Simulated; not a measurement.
Consider EuZn2P2, space group P-3m1.

The structure is trigonal, space group P-3m1 (No. 164). Conventional cell: a = 4.064 Å, b = 4.064 Å, c = 6.911 Å, α = 90.00°, β = 90.00°, γ = 120.00°. Nearest to Eu lie 6 P at 3.00 Å. Nearest to Zn lie 4 P at 2.44 to 2.51 Å. Nearest to P lie 4 Zn at 2.44 to 2.51 Å and 3 Eu at 3.00 Å. Farther neighbours are not listed.

```
Eu Zn P
1.0
     4.06419    0.00000    0.00000
    -4.06419    7.03938    0.00000
     0.00000    0.00000    6.91073
Eu Zn P
2 4 4
Direct
  0.00000 0.00000 0.00000
  0.00000 0.50000 0.00000
  0.66667 0.16667 0.36594
  0.66667 0.66667 0.36594
  0.33333 0.33333 0.63406
  0.33333 0.83333 0.63406
  0.66667 0.16667 0.72977
  0.66667 0.66667 0.72977
  0.33333 0.33333 0.27023
  0.33333 0.83333 0.27023
```

Level of theory: PBE with U = 6 eV on Eu f; plane-wave spin-polarised DFT, collinear, PAW, self-consistent single point; PAW set soft_1. Run with cutoff 420 eV, 10×5×6 k-mesh, Fermi-Dirac occupations, smearing width 0.05 eV, search for lower states off, initial order antiferro q=(0,1/2,0) +-, supercell matrix ([1, 0, 0], [0, 2, 0], [0, 0, 1]), start orbitals atoms, PAW set soft 1, starting moments 7 -7 0 0 0 0 0 0 0 0 μB. Functional: PBE with U = 6 eV on Eu f. The cell is a computed entry of a database, at its computed volume; whether it is the phase that this substance takes at low temperature was not checked, so the results belong to this structure alone. The program's own search for lower states was off in the run that this rests on. The 4f shell is half filled, so it carries no orbital moment to first order.

**Question.** What does the calculation give for the site moment?

By Hund's rule a half-filled 4f shell holds seven parallel spins, so Eu carries about 7 μB. Opposed moments of equal size cancel, so the cell has no net moment. Symmetry leaves 3 kinds of site among the 10 atoms, and equivalent atoms carry values of equal size. Of the site moment by atom, the largest in size is 6.86 μB, on Eu1.

Site moment by atom:

```csv
atom,site moment (μB)
Eu1,6.86
Eu2,-6.86
Zn3,0.00
Zn4,0.00
Zn5,0.00
Zn6,0.00
P7,-0.01
P8,0.01
P9,0.01
P10,-0.01
```

Cost of the run (SCF, PBE+U, spin-polarised, EuZn2P2, 10 atoms, k-mesh 10×5×6, cutoff 420 eV): 39 s of wall time on 4 threads of Arm Neoverse V1, shared host.

[Logs and program files are shortened in this print: banners, set-up blocks, solver, clock and traceback lines can be left out without a mark of their own.]

[Logs are printed without paths, hosts, clocks, repeated set-up lines and the standing remarks that a program may print on its own settings, such as how far it seeks lower states.]

[Hosts, paths, dates, database ids (printed as entryN), source tags and the programs' standing remarks are cut or masked in the printed files.]

[Where a cell is said to come from a database of computed structures, the database is the Materials Project.]
